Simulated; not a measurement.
# N_C in C (Fd-3m), charge 0, part 2 of 2

One charge state (0) of a substitutional impurity in C (Fd-3m), run in a cell of 216 host atoms with 1 C taken out and 1 N put in.

Plane-wave PAW DFT, PBEsol and HSE06; relaxation and single points of a defect supercell.

So far. Step 3 (Levels and charges at this geometry): Under PBEsol at the first k-point of a 2×2×2 shifted mesh, the highest filled state is spin up, spread over 5 of 216 atoms, and the lowest empty one, 0.93 eV above it, is spin down, spread over 7 of 216 atoms.

### Step 5. Single point

Level of this step: plane-wave PAW DFT, HSE06; single point of a supercell; PAW set soft_1.

This run also reports how far each state near the gap is spread, and the spin density at the nuclei.

The input, q0_M1.hyb/input.yaml:

```yaml
crystal:
  checkpoint: "../q0_M1.hrelax.run"
  host: checkpoint
basis:
  ecutwfc: 420
  xc_grid: 2
hamiltonian:
  xc: hse06
  pseudopotentials: { kind: paw, paw: { folder: soft_1 } }
kpoints:
  mp_grid: { grid: [1, 1, 1] }
magnetization:
  spin_polarized: true
  initial_magnetization: 1
  spin_locking: { lock_magnetization: hard }
scf:
  occupations: { method: fixed }
  max_iter: 80
output:
  forces: true
  charged_corrections:
    epsilon: 5.86
    static_epsilon: 5.86
    defect_position: [0.416667, 0.416667, 0.416667]
  eigenvalues: true
  eigenstates: { localisation: true }
  efg: {}
checkpoint:
  read: "../q0_M1.hrelax.run"
  write: "../q0_M1.hyb.run"
  compress: false
  write_wavefunctions: false
  write_every: 100000
```

Run with:

```bash
$ dft run input.yaml --threads 32 --pin off --max-ram 84787MiB --backend cuda --events-out ev --progress --plain --runs-dir out --max-vram 78GiB
```

Numbers of over 12 decimals in the logs are rounded to 6 here.

Output:

```text
[...]
Warning: the atoms were moved onto the symmetric positions of the space group found under crystal.symmetry.tolerance 1.0e-5 (fractional; [...]
Warning: at least one further symmetry operation maps every atom of the structure, as the run holds it, onto an atom to within 2.59e-5 (fractional), and is not used: no operation is sought that the atoms, as the run holds them, miss by more than 2.00e-5, [...]
[...]
Crystal: 216 atoms, lattice volume = 1203.237 Å³
Basis set: ecut = 420 eV, 23583 PW (Γ), exchange–correlation on 144×144×144 points (8 copies of the dense FFT grid, shifted against one another)
Bands: 649, of which v1, the nominal top of the filled ones, is band 433 counted from 1 (432 counted from 0)
Symmetry: 2 space group operations
[...]
k-points: 1
[...]
this state was not tested for a lower state beside it, because the functional holds exact exchange (a hybrid, or Hartree-Fock), whose exchange loop this test does not read (fock_operator); [...]
[...]
Magnetization: 1.0000 μB (433.0000 up, 432.0000 down)
Absolute magnetization: 1.1984 μB (∫|ρ↑−ρ↓|, with the PAW one-centre terms)
[...]
Per-site moments (μB) at R_I (Å): [(1.5671473226723862e-5, 0.632475), (1.951851288220667e-5, 0.633078), (-1.5977592570524922e-5, 0.632651), [... 6 left out ...]
Free energy (F): -54318.264335 eV
[...]
Internal energy: -54318.264335 eV  (E = F + TS)
E sigma→0 (E₀):  -54318.264335 eV
Fermi energy:    15.319504 (↑ 15.319504, ↓ 13.105269) eV
[...]
--- Forces (eV/Å), atoms counted from 1 ---
  atom   1  C      0.00027378     0.00013787     0.00027378
  atom   2  C      0.00015153     0.00103425     0.00040995
  [... 4 atoms left out ...]
  [... 210 more lines of this table ...]
  max |Σ_I F_I| component: 2.94e-6 eV/Å
[...]
--- Band table (eV) ---
[...]
```

It took 20 s on 1 × NVIDIA GB200 with 32 threads of Arm Neoverse V2, shared host; peak memory 3.1 GiB.

Under HSE06 at the zone centre alone, the highest filled state is spin up, spread over 5 of 216 atoms, and the lowest empty one, 2.41 eV above it, is spin down, spread over 11 of 216 atoms.

The largest moments in the atoms' spheres: C107 0.31, N109 0.14, C154 0.02, C92 0.02, C185 0.02, C88 -0.01 μB.

Contact couplings A = (2/3) μ0 ge μB gN μN ρs / (2S h), for each element's most abundant magnetic isotope:

```csv
atom,isotope,distance from the centre (Å),contact spin density (e/Å³),A (MHz)
C107,13C,1.79,1.20,200.3
N109,14N,0.23,1.77,84.5
C92,13C,3.90,0.218,36.4
C154,13C,3.90,0.218,36.4
C185,13C,3.90,0.218,36.3
```

### Step 6. Single point

The energy is taken again at one point at (¼, ¼, ¼), on the same structure.

The sampling is now one point at (¼, ¼, ¼).

q0_M1.hybq/input.yaml, as its differences from q0_M1.hyb/input.yaml of step 5:

```diff
@@ -10,3 +10,3 @@
 kpoints:
-  mp_grid: { grid: [1, 1, 1] }
+  mp_grid: { grid: [1, 1, 1], shift: [0.25, 0.25, 0.25] }
 magnetization:
@@ -25,7 +25,5 @@
   eigenvalues: true
-  eigenstates: { localisation: true }
-  efg: {}
 checkpoint:
   read: "../q0_M1.hrelax.run"
-  write: "../q0_M1.hyb.run"
+  write: "../q0_M1.hybq.run"
   compress: false
```

Output:

```text
[...]
Warning: kpoints.mp_grid.shift: disabling space-group detection — at a shift other than 0 and half a step a hybrid functional's run that is held to the crystal's symmetry can end above its lowest state, and by default nothing tells of it, so the full k-mesh [...]
[...]
Crystal: 216 atoms, lattice volume = 1203.237 Å³
Basis set: ecut = 420 eV, 23583 PW (Γ), exchange–correlation on 144×144×144 points (8 copies of the dense FFT grid, shifted against one another)
Bands: 649, of which v1, the nominal top of the filled ones, is band 433 counted from 1 (432 counted from 0)
Symmetry: 1 space group operations
k-points: 1
[...]
Frozen-core exchange: fock
[...]
the search or the solves at the SCF's close seem to have found levels that the self-consistency loop had missed (the run counts 2). By its estimate they hold under 1e-12 electrons; where the run keeps them, the occupations were computed again with them
[...]
Magnetization: 1.0000 μB (433.0000 up, 432.0000 down)
Absolute magnetization: 1.1957 μB (∫|ρ↑−ρ↓|, with the PAW one-centre terms)
[...]
Per-site moments (μB) at R_I (Å): [(1.7298212117405478e-5, 0.632475), (1.937891335782114e-5, 0.633077), (-3.580104305985792e-6, 0.632651), [... 6 left out ...]
Free energy (F): -54319.824414 eV
[...]
Internal energy: -54319.824414 eV  (E = F + TS)
E sigma→0 (E₀):  -54319.824414 eV
Fermi energy:    15.386536 (↑ 15.386536, ↓ 12.765474) eV
[...]
--- Forces (eV/Å), atoms counted from 1 ---
  atom   1  C     -0.00736778    -0.00668496    -0.00735889
  atom   2  C     -0.00886720    -0.00700210    -0.00715370
  [... 4 atoms left out ...]
  [... 210 more lines of this table ...]
  max |Σ_I F_I| component: 8.80e-5 eV/Å
--- Band table (eV) ---
[...]
```

Wall time 28 s (1 × NVIDIA GB200 with 32 threads); peak memory 5.3 GiB.

Under HSE06 at one point at (¼, ¼, ¼) the largest force component on this structure is 0.07 eV/Å. Filled and empty levels lie 2.57 eV apart.

The largest moments in the atoms' spheres: C107 0.31, N109 0.14, C154 0.02, C92 0.02, C185 0.01, C88 -0.01 μB.

From the caveats of place-levels on the HSE06 run of this state at one point at (¼, ¼, ¼), each cut to its opening words:

- charge 0 (1 μB): flagged: stability check not made

### Step 7. Results

| Quantity | Value |
| --- | --- |
| charge | 0 |
| total moment | 1.00 μB, locked in the input |
| energy gained in the first finished relaxation of this state as set up | 12.44 eV, from the randomly displaced start |
| largest displacement from the ideal sites (HSE06) | 0.26 Å, counted against the far atoms |
| neighbours of N109 (HSE06) | C 1.46, C 1.46, C 1.46, C 2.02, C 2.36, C 2.36, C 2.36 Å |
| move of N109 off its site | 0.23 Å |
| highest filled state at the first k-point (PBEsol, 2×2×2 shifted mesh) | spin up, spread over 5 of 216 atoms |
| lowest empty state at the first k-point (PBEsol, 2×2×2 shifted mesh) | 0.93 eV above it, spin down, spread over 7 of 216 atoms |
| largest moment in an atom's sphere (PBEsol, 2×2×2 shifted mesh) | 0.27 μB on C107, 1.8 Å from the centre |
| largest contact hyperfine coupling (PBEsol, 2×2×2 shifted mesh) | 155 MHz (13C, C107) |
| highest filled state at the first k-point (HSE06, zone centre alone) | spin up, spread over 5 of 216 atoms |
| lowest empty state at the first k-point (HSE06, zone centre alone) | 2.41 eV above it, spin down, spread over 11 of 216 atoms |
| largest moment in an atom's sphere (HSE06, zone centre alone) | 0.31 μB on C107, 1.8 Å from the centre |
| largest contact hyperfine coupling (HSE06, zone centre alone) | 200 MHz (13C, C107) |
| largest moment in an atom's sphere (HSE06, one point at (¼, ¼, ¼)) | 0.31 μB on C107, 1.8 Å from the centre |

What this shows: At charge 0 the cell relaxes by 12.44 eV from its start (a figure that depends in part on that start) in its first finished relaxation; after the last one (HSE06) atoms stand up to 0.26 Å from the ideal sites; at the first k-point (PBEsol, 2×2×2 shifted mesh) the highest filled state is spread over 5 of 216 atoms and the lowest empty one lies 0.93 eV above it. place-levels (HSE06) holds charge 0 at 1 μB, and puts (+1/0) at 3.49 eV and (0/−1) at 4.61 eV above the valence top, with a gap of 5.32 eV. The energy fell by 12.444 eV from the randomly displaced start; against the sites as typed, C107 ends farthest off, by 0.24 Å, once the mean shift is taken out. Under HSE06, first to last step the energy falls by 0.004 eV; the largest move, 0.013 Å, is that of C107. What this leaves open (HSE06 results): no wide search over starts, one cell size, no temperature.

[Logs are printed without paths, hosts, clocks, repeated set-up lines and the standing remarks that a program may print on its own settings, such as how far it seeks lower states.]

[Hosts, paths, dates, database ids (printed as entryN), source tags and the programs' standing remarks are cut or masked in the printed files.]

[A defect's name tells the site on which it was built; relaxed atoms can leave that site.]

[For some hosts the program warned that the k-mesh of the response run may be too coarse for force constants and the static dielectric constant; such warnings are not shown here.]
